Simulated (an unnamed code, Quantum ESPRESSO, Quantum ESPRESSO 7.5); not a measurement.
## Sr(100), 7 layers: vacuum level and surface dipole

Aim: the work function of each face of Sr(100), 7 layers, and how it moves with functional, pseudopotentials and boundary condition.

Calculated with Quantum ESPRESSO 7.5; plane-wave DFT, PBE, GBRV ultrasoft pseudopotentials (cross-check by the unnamed code with PAW datasets).

The experiments to compare with:

For Sr (polycrystalline sample, no single face), “Anisotropic work function of elemental crystals” (2019, arxiv:1902.07811) quotes earlier work: work function, loosely compared (polycrystalline sample, no single face) 2.59 eV.

**1. Set-up**

The cell holds 7 atoms: 7 Sr. Its edges and angles: a = 4.299 Å, b = 4.299 Å, c = 34.240 Å, α = 90.0°, β = 90.0°, γ = 90.0°. It derives from Sr. Vacuum lies along c.

**2. Relaxing the ions**

BFGS moves the free atoms until their forces fall under forc_conv_thr; those flagged 0 0 0 are held.

Contents of relax.in:

```
&control
  prefix = 'relax'
  outdir = './out'
  pseudo_dir = './pseudo'
  nstep = 40
  forc_conv_thr = 0.001
  calculation = 'relax'
/
&system
  ibrav = 0
  nat = 7
  ntyp = 1
  ecutwfc = 40
  ecutrho = 200
  occupations = 'smearing'
  smearing = 'mv'
  degauss = 0.02
/
&electrons
  conv_thr = 1e-07
  mixing_beta = 0.4
  electron_maxstep = 120
  mixing_mode = 'local-TF'
/
&ions
/
ATOMIC_SPECIES
  Sr  87.6200  sr_pbe_v1.uspp.F.UPF
CELL_PARAMETERS angstrom
  4.29920922961421 0.00000000000000 0.00000000000000
  0.00000000000000 4.29920922961421 0.00000000000000
  0.00000000000000 0.00000000000000 34.24000000000000
ATOMIC_POSITIONS crystal
  Sr  0.000000000000 0.000000000000 0.233644859813
  Sr  0.500000000000 0.500000000000 0.322429906542
  Sr  0.000000000000 0.000000000000 0.411214953271 0 0 0
  Sr  0.500000000000 0.500000000000 0.500000000000 0 0 0
  Sr  0.000000000000 0.000000000000 0.588785046729 0 0 0
  Sr  0.500000000000 0.500000000000 0.677570093458
  Sr  0.000000000000 0.000000000000 0.766355140187
K_POINTS automatic
  6 6 1 0 0 0
```

Command:

```
> OMP_NUM_THREADS=1 mpirun -n 4 pw.x -nk 2 -in relax.in > relax.out
```

The program printed:

```text
Program PWSCF v.7.5 starts
[citation notice left out]

     Parallel version (MPI & OpenMP), running on       4 processor cores
     Number of MPI processes:                 4
     Threads/MPI process:                     1

     MPI processes distributed on     1 nodes
[...]
Current dimensions of program PWSCF are:
     Max number of different atomic species (ntypx) = 10
     Max number of k-points (npk) =  40000
     Max angular momentum in pseudopotentials (lmaxx) =  4
     Message from routine setup:
     using ibrav=0 with symmetry is DISCOURAGED, use correct ibrav instead

     K-points division:     npool     =       2
     R & G space division:  proc/nbgrp/npool/nimage =       2
     Subspace diagonalization in iterative solution of the eigenvalue problem:
     a serial algorithm will be used

     Parallelization info
     --------------------
     sticks:   dense  smooth     PW     G-vecs:    dense   smooth      PW
     Min         524     422    120               101992    73074   11646
     Max         525     423    121               101995    73087   11679
     Sum        1049     845    241               203987   146161   23325

     Using Slab Decomposition

     bravais-lattice index     =            0
     lattice parameter (alat)  =       8.1243  a.u.
     unit-cell volume          =    4270.7831 (a.u.)^3
     number of atoms/cell      =            7
     number of atomic types    =            1
     number of electrons       =        70.00
     number of Kohn-Sham states=           42
     kinetic-energy cutoff     =      40.0000  Ry
     charge density cutoff     =     200.0000  Ry
     scf convergence threshold =      1.0E-07
     mixing beta               =       0.4000
     number of iterations used =            8  local-TF  mixing
     energy convergence thresh.=      1.0E-04
     force convergence thresh. =      1.0E-03
     Exchange-correlation= SLA  PW   PBE  PBE
                           (   1   4   3   4   0   0   0)
     nstep                     =           40

     celldm(1)=   8.124328  celldm(2)=   0.000000  celldm(3)=   0.000000
     celldm(4)=   0.000000  celldm(5)=   0.000000  celldm(6)=   0.000000

     crystal axes: (cart. coord. in units of alat)
               a(1) = (   1.000000   0.000000   0.000000 )
               a(2) = (   0.000000   1.000000   0.000000 )
               a(3) = (   0.000000   0.000000   7.964255 )

     reciprocal axes: (cart. coord. in units 2 pi/alat)
               b(1) = (  1.000000  0.000000  0.000000 )
               b(2) = (  0.000000  1.000000  0.000000 )
               b(3) = (  0.000000  0.000000  0.125561 )

     PseudoPot. # 1 for Sr read from file:
     ./pseudo/sr_pbe_v1.uspp.F.UPF
     Pseudo is Ultrasoft + core correction, Zval = 10.0
     Generated by new atomic code, or converted to UPF format
     Using radial grid of  883 points,  6 beta functions with:
                l(1) =   0
                l(2) =   0
                l(3) =   1
                l(4) =   1
                l(5) =   2
                l(6) =   2
     Q(r) pseudized with  6 coefficients,  rinner =    1.400   1.400   1.400
                                                       1.400   1.400

     atomic species   valence    mass     pseudopotential
     Sr               10.00    87.62000     Sr( 1.00)

     16 Sym. Ops., with inversion, found

   Cartesian axes

     site n.     atom                  positions (alat units)
         1        Sr     tau(   1) = (   0.0000000   0.0000000   1.8608073  )
         2        Sr     tau(   2) = (   0.5000000   0.5000000   2.5679141  )
         3        Sr     tau(   3) = (   0.0000000   0.0000000   3.2750209  )
         4        Sr     tau(   4) = (   0.5000000   0.5000000   3.9821277  )
         5        Sr     tau(   5) = (   0.0000000   0.0000000   4.6892344  )
         6        Sr     tau(   6) = (   0.5000000   0.5000000   5.3963412  )
         7        Sr     tau(   7) = (   0.0000000   0.0000000   6.1034480  )

     number of k points=    10  Marzari-Vanderbilt smearing, width (Ry)=  0.0200
                       cart. coord. in units 2pi/alat
        k(    1) = (   0.0000000   0.0000000   0.0000000), wk =   0.0555556
        k(    2) = (   0.0000000   0.1666667   0.0000000), wk =   0.2222222
        k(    3) = (   0.0000000   0.3333333   0.0000000), wk =   0.2222222
        k(    4) = (   0.0000000  -0.5000000   0.0000000), wk =   0.1111111
        k(    5) = (   0.1666667   0.1666667   0.0000000), wk =   0.2222222
        k(    6) = (   0.1666667   0.3333333   0.0000000), wk =   0.4444444
        k(    7) = (   0.1666667  -0.5000000   0.0000000), wk =   0.2222222
        k(    8) = (   0.3333333   0.3333333   0.0000000), wk =   0.2222222
        k(    9) = (   0.3333333  -0.5000000   0.0000000), wk =   0.2222222
        k(   10) = (  -0.5000000  -0.5000000   0.0000000), wk =   0.0555556

     Dense  grid:   203987 G-vectors     FFT dimensions: (  40,  40, 300)

     Smooth grid:   146161 G-vectors     FFT dimensions: (  36,  36, 270)

     Estimated max dynamical RAM per process >     272.75 MB

     Estimated total dynamical RAM >       1.02 GB

     Check: negative core charge=   -0.000001

     Initial potential from superposition of free atoms

     starting charge      69.7644, renormalised to      70.0000

     negative rho (up, down):  4.343E-01 0.000E+00
     Starting wfcs are   91 randomized atomic wfcs

     total cpu time spent up to now is        2.9 secs

     per-process dynamical memory:   100.5 Mb

     Self-consistent Calculation

     iteration #  1     ecut=    40.00 Ry     beta= 0.40
     Davidson diagonalization with overlap
     ethr =  1.00E-02,  avg # of iterations =  2.0

     negative rho (up, down):  4.355E-01 0.000E+00

     total cpu time spent up to now is        6.8 secs

     total energy              =    -491.01409375 Ry
     estimated scf accuracy    <       1.00752510 Ry

     iteration #  2     ecut=    40.00 Ry     beta= 0.40
[...]
negative rho (up, down):  4.407E-01 0.000E+00

[...]
total energy              =    -490.91625678 Ry
     estimated scf accuracy    <       0.62608766 Ry

     iteration #  3     ecut=    40.00 Ry     beta= 0.40
[...]
negative rho (up, down):  4.446E-01 0.000E+00

[...]
total energy              =    -490.95624424 Ry
     estimated scf accuracy    <       0.03050140 Ry

     iteration #  4     ecut=    40.00 Ry     beta= 0.40
[...]
negative rho (up, down):  4.515E-01 0.000E+00

[...]
Total force =     0.004473     Total SCF correction =     0.000039
[...]
number of bfgs steps    =   3
[...]
energy             new  =    -490.9586146260 Ry
[...]
new trust radius        =       0.0066358559 bohr
[...]
!    total energy              =    -490.95866542 Ry
[...]
Total force =     0.004030     Total SCF correction =     0.000068
[...]
number of bfgs steps    =   4
[...]
energy             new  =    -490.9586654197 Ry
[...]
new trust radius        =       0.0099537838 bohr
[...]
!    total energy              =    -490.95873081 Ry
[...]
Total force =     0.003404     Total SCF correction =     0.000084
[...]
number of bfgs steps    =   5
[...]
energy             new  =    -490.9587308097 Ry
[...]
new trust radius        =       0.0149306758 bohr
[...]
!    total energy              =    -490.95880603 Ry
[...]
Total force =     0.002510     Total SCF correction =     0.000077
[...]
number of bfgs steps    =   6
[...]
energy             new  =    -490.9588060288 Ry
[...]
new trust radius        =       0.0223960136 bohr
[...]
!    total energy              =    -490.95887007 Ry
[...]
Total force =     0.001558     Total SCF correction =     0.000071
[...]
number of bfgs steps    =   7
[...]
energy             new  =    -490.9588700744 Ry
[...]
new trust radius        =       0.0145053514 bohr
[...]
Self-consistent Calculation

     iteration #  1     ecut=    40.00 Ry     beta= 0.40
     Davidson diagonalization with overlap
     ethr =  1.00E-06,  avg # of iterations =  5.0

     negative rho (up, down):  4.564E-01 0.000E+00

     total cpu time spent up to now is      336.0 secs

     total energy              =    -490.95888260 Ry
     estimated scf accuracy    <       0.00007191 Ry

[...]
iteration # 11     ecut=    40.00 Ry     beta= 0.40
[...]
negative rho (up, down):  4.564E-01 0.000E+00

[...]
End of self-consistent calculation

          k = 0.0000 0.0000 0.0000 ( 18271 PWs)   bands (ev):

   -34.8984 -34.8984 -34.4219 -34.4207 -34.3916 -34.3392 -34.3391 -16.9177
   -16.9177 -16.7972 -16.7972 -16.7972 -16.7972 -16.4632 -16.4264 -16.3695
   -16.3695 -16.3567 -16.3567 -16.3540 -16.3155 -16.3155 -16.3145 -16.3023
   -16.2692 -16.2692 -16.2689 -16.2689  -1.3045  -1.0820  -0.7121  -0.1948
     0.4145   0.9956   1.4388   2.6262   2.6865   2.6892   2.7173   2.9165
     3.2552   3.3160

          k = 0.0000 0.1667 0.0000 ( 18227 PWs)   bands (ev):

   -34.8974 -34.8974 -34.4205 -34.4196 -34.3908 -34.3382 -34.3382 -16.9152
   -16.9152 -16.8213 -16.8213 -16.7951 -16.7951 -16.4548 -16.4319 -16.3967
   -16.3883 -16.3644 -16.3540 -16.3443 -16.3374 -16.3156 -16.3093 -16.3068
   -16.2910 -16.2881 -16.2680 -16.2678  -1.0188  -0.8046  -0.4472   0.0547
     0.6509   1.2306   1.6853   2.6032   2.6806   2.7904   2.8027   2.8664
     3.1572   3.2540

          k = 0.0000 0.3333 0.0000 ( 18232 PWs)   bands (ev):

   -34.8953 -34.8953 -34.4177 -34.4174 -34.3893 -34.3362 -34.3362 -16.9103
   -16.9103 -16.8689 -16.8689 -16.7909 -16.7909 -16.4606 -16.4559 -16.4318
   -16.4235 -16.3715 -16.3529 -16.3508 -16.3485 -16.3284 -16.3206 -16.3175
   -16.3113 -16.3081 -16.2657 -16.2657  -0.2251  -0.0443   0.2586   0.6844
     1.1926   1.7026   2.0364   2.2621   2.2949   2.4363   2.6841   2.8938
     2.9530   3.1242

          k = 0.0000-0.5000 0.0000 ( 18248 PWs)   bands (ev):

   -34.8943 -34.8943 -34.4163 -34.4163 -34.3886 -34.3352 -34.3352 -16.9079
   -16.9079 -16.8924 -16.8924 -16.7888 -16.7888 -16.4817 -16.4694 -16.4592
   -16.4202 -16.3868 -16.3507 -16.3458 -16.3457 -16.3438 -16.3324 -16.3198
   -16.3139 -16.3101 -16.2646 -16.2646   0.8927   0.9113   0.9630   1.0152
     1.0666   1.1755   1.2017   2.2612   2.3593   2.3869   2.5588   2.6858
     2.7784   3.0034

          k = 0.1667 0.1667 0.0000 ( 18243 PWs)   bands (ev):

   -34.8963 -34.8963 -34.4192 -34.4185 -34.3900 -34.3372 -34.3372 -16.9126
   -16.9126 -16.8198 -16.8198 -16.8182 -16.8182 -16.4465 -16.4306 -16.4003
   -16.3944 -16.3828 -16.3791 -16.3431 -16.3346 -16.3309 -16.3109 -16.3079
   -16.2897 -16.2891 -16.2886 -16.2875  -0.7408  -0.5326  -0.1844   0.3055
     0.8892   1.4599   1.9027   2.7291   2.7894   2.8288   2.8336   2.9296
     3.1064   3.1686

          k = 0.1667 0.3333 0.0000 ( 18225 PWs)   bands (ev):

   -34.8943 -34.8943 -34.4166 -34.4164 -34.3883 -34.3351 -34.3351 -16.9075
   -16.9075 -16.8662 -16.8662 -16.8144 -16.8144 -16.4521 -16.4475 -16.4317
   -16.4182 -16.3919 -16.3801 -16.3552 -16.3435 -16.3423 -16.3252 -16.3242
   -16.3110 -16.3101 -16.2877 -16.2873   0.0262   0.2089   0.5140   0.9415
     1.4492   1.9623   2.1979   2.3248   2.4258   2.5144   2.7460   2.8747
     2.9791   3.1184

[...]
the Fermi energy is     2.2299 ev

!    total energy              =    -490.95888322 Ry
     estimated scf accuracy    <          1.8E-10 Ry
     smearing contrib. (-TS)   =      -0.00630211 Ry
     internal energy E=F+TS    =    -490.95258111 Ry

     The total energy is F=E-TS. E is the sum of the following terms:
     one-electron contribution =   -1666.19202845 Ry
     hartree contribution      =     832.12070870 Ry
     xc contribution           =    -126.75698769 Ry
     ewald contribution        =     469.87572633 Ry

     convergence has been achieved in  11 iterations

     negative rho (up, down):  4.564E-01 0.000E+00

     Forces acting on atoms (cartesian axes, Ry/au):

     atom    1 type  1   force =     0.00000000    0.00000000    0.00063914
     atom    2 type  1   force =     0.00000000    0.00000000    0.00090662
     atom    3 type  1   force =     0.00000000    0.00000000   -0.00077794
     atom    4 type  1   force =     0.00000000    0.00000000    0.00000000
     atom    5 type  1   force =     0.00000000    0.00000000    0.00077794
     atom    6 type  1   force =     0.00000000    0.00000000   -0.00090662
     atom    7 type  1   force =     0.00000000    0.00000000   -0.00063914

     Total force =     0.001569     Total SCF correction =     0.000035
     Energy error            =      1.3E-05 Ry
     Gradient error          =      9.1E-04 Ry/Bohr

     bfgs converged in   9 scf cycles and   8 bfgs steps
     (criteria: energy <  1.0E-04 Ry, force <  1.0E-03 Ry/Bohr)

     End of BFGS Geometry Optimization

     Final energy             =    -490.9588832195 Ry

     File ./out/relax.bfgs deleted, as requested
Begin final coordinates

ATOMIC_POSITIONS (crystal)
Sr               0.0000000000        0.0000000000        0.2348577020
Sr               0.5000000000        0.5000000000        0.3215491547
Sr               0.0000000000        0.0000000000        0.4112149533    0   0   0
Sr               0.5000000000        0.5000000000        0.5000000000    0   0   0
Sr               0.0000000000        0.0000000000        0.5887850467    0   0   0
Sr               0.5000000000        0.5000000000        0.6784508453
Sr               0.0000000000        0.0000000000        0.7651422980
End final coordinates

[...]
=------------------------------------------------------------------------------=
   JOB DONE.
=------------------------------------------------------------------------------=
```

Elapsed: 6.3 min, on 4 MPI ranks of Arm Neoverse V2, shared host; peak memory 1.1 GiB; 25 min of CPU time.

The steps of the relaxation:

| step | energy less that of the first step (eV) | largest force (eV/Å) |
| --- | --- | --- |
| 1 | 0.0000 | 0.0689 |
| 2 | -0.0003 | 0.0722 |
| 3 | -0.0007 | 0.0699 |
| 4 | -0.0012 | 0.0666 |
| 5 | -0.0019 | 0.0616 |
| 6 | -0.0028 | 0.0546 |
| 7 | -0.0038 | 0.0435 |
| 8 | -0.0047 | 0.0267 |
| 9 | -0.0049 | 0.0233 |

The atoms that moved most (Å):

| atom | dx | dy | dz | length |
| --- | --- | --- | --- | --- |
| Sr1 | 0.000 | 0.000 | 0.042 | 0.042 |
| Sr7 | 0.000 | 0.000 | -0.042 | 0.042 |
| Sr2 | 0.000 | 0.000 | -0.030 | 0.030 |
| Sr6 | 0.000 | 0.000 | 0.030 | 0.030 |

The relaxed structure:

```cif
data_structure
_symmetry_space_group_name_H-M 'P 1'
_symmetry_Int_Tables_number 1
_cell_length_a 4.2992
_cell_length_b 4.2992
_cell_length_c 34.2400
_cell_angle_alpha 90.000
_cell_angle_beta 90.000
_cell_angle_gamma 90.000
_cell_volume 632.86
loop_
_atom_site_label
_atom_site_type_symbol
_atom_site_fract_x
_atom_site_fract_y
_atom_site_fract_z
_atom_site_occupancy
Sr1 Sr 0.00000 0.00000 0.23486 1
Sr2 Sr 0.50000 0.50000 0.32155 1
Sr3 Sr 0.00000 0.00000 0.41121 1
Sr4 Sr 0.50000 0.50000 0.50000 1
Sr5 Sr 0.00000 0.00000 0.58879 1
Sr6 Sr 0.50000 0.50000 0.67845 1
Sr7 Sr 0.00000 0.00000 0.76514 1
```

 On the free atoms the largest force ends at 0.023 eV/Å.

This step gave:

- free energy: -6679.8359 eV
- Fermi energy: 2.230 eV

(Continued in part 2 of 6.)

[Logs are printed without paths, hosts, clocks, repeated set-up lines and the standing remarks that a program may print on its own settings, such as how far it seeks lower states.]

[Hosts, paths, dates, database ids (printed as entryN), source tags and the programs' standing remarks are cut or masked in the printed files.]

[Maps of the electrostatic potential energy from the unnamed code leave out the sawtooth potential of an applied field or a dipole correction, so their vacuum need not be flat; planar profiles and work functions include it.]
